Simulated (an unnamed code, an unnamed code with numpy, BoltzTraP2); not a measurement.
## LaN: Seebeck coefficient, 300 K against p-type doping, fitted and tested on a withheld row

System: LaN, 2 La and 2 N in the cell, space group P6_3mc. Cell as run: a = 4.101, b = 4.101, c = 5.720 Å, angles 90.0, 90.0, 120.0°, 4 atoms. From the study “Carriers in LaN”.

Method: DFT LDA, scalar-relativistic, plane waves, PAW (unnamed code). Settings shared by all rows: cutoff 420 eV. Semilocal functionals usually give gaps that are too small, and light masses that are too light along with them. Spin–orbit coupling is left out, which can shift and split bands of the heavier elements.

Boltzmann transport in rigid bands with a constant relaxation time, without phonon drag. Mean of the diagonal.

Computed values, one withheld:

```csv
p-type doping (cm⁻³),"Seebeck coefficient, 300 K (μV/K)"
1.000e17,814.7
1.000e18,616.3
3.000e18,?
1.000e19,418.2
3.000e19,324.1
1.000e20,222.8
3.000e20,136.3
1.000e21,62.2
```

**Question.** Choose a law, fit it, and give the withheld Seebeck coefficient, 300 K (p-type doping = 3.000e18 cm⁻³).

**Law.** For a non-degenerate semiconductor the Seebeck coefficient moves by (k/e) ln 10 = 198 μV/K for each decade of carriers, a straight line in log10 n. Only rows with |S| over 200 μV/K (a picked bound, near the onset of degeneracy) and past any maximum of |S| are used. In symbols, S = c0 + c1 log10 n, with Seebeck coefficient, 300 K in μV/K.

**Fit.** Least squares on 5 rows: the means are 18.6954 for log10 n and 479.22 for the value; the sums about the means are Sxx = 5.76362 and Sxy = -1138.45. So c1 = Sxy/Sxx = -197.524 and c0 = 479.22 − c1 × 18.6954 = 4172.

```
p-type doping (cm⁻³)  log10 n  computed     fit  computed − fit
            1.000e17       17     814.7  814.09            0.61
            1.000e18       18     616.3  616.57           -0.27
            1.000e19       19     418.2  419.04           -0.84
            3.000e19   19.477     324.1  324.83           -0.73
            1.000e20       20     222.8  221.52            1.28
```

The slope is -198 μV/K a decade, 100 % of the non-degenerate 198.

**Prediction.** At p-type doping = 3.000e18 cm⁻³, log10 n = 18.477, so the law predicts 522.35 μV/K. The computed value is 521.7 μV/K, 0.65 below the prediction (0.1 % of it). The row lies between fitted rows, so this is an interpolation. The miss is smaller than the rms residual of the fit, 0.81.

Wall times in the study that this comes from, which may hold more runs than are used here (unnamed code, LDA, LaN, 4 atoms, cutoff 420 eV), all on 2 threads of Intel Xeon 6975P-C (Granite Rapids), shared host:

| run | k-mesh | dense mesh | runs | wall time |
| --- | --- | --- | --- | --- |
| SCF | 6×6×4 | – | 1 | 1.4 s |
| cell relaxation | 9×9×6 | – | 2 | 4.8 to 24 s each |
| SCF, dense-mesh levels and bands, from a saved state | 9×9×6 | 18×18×10 | 1 | 10 s |
| SCF and states at listed k-points, from a saved state | 9×9×6 | – | 3 | 2.5 to 10 s each |

[Launcher and loader lines and one remark on files are left out of these logs.]

[Logs are printed without paths, hosts, clocks, repeated set-up lines and the standing remarks that a program may print on its own settings, such as how far it seeks lower states.]

[Hosts, paths, dates, database ids (printed as entryN), source tags and the programs' standing remarks are cut or masked in the printed files.]
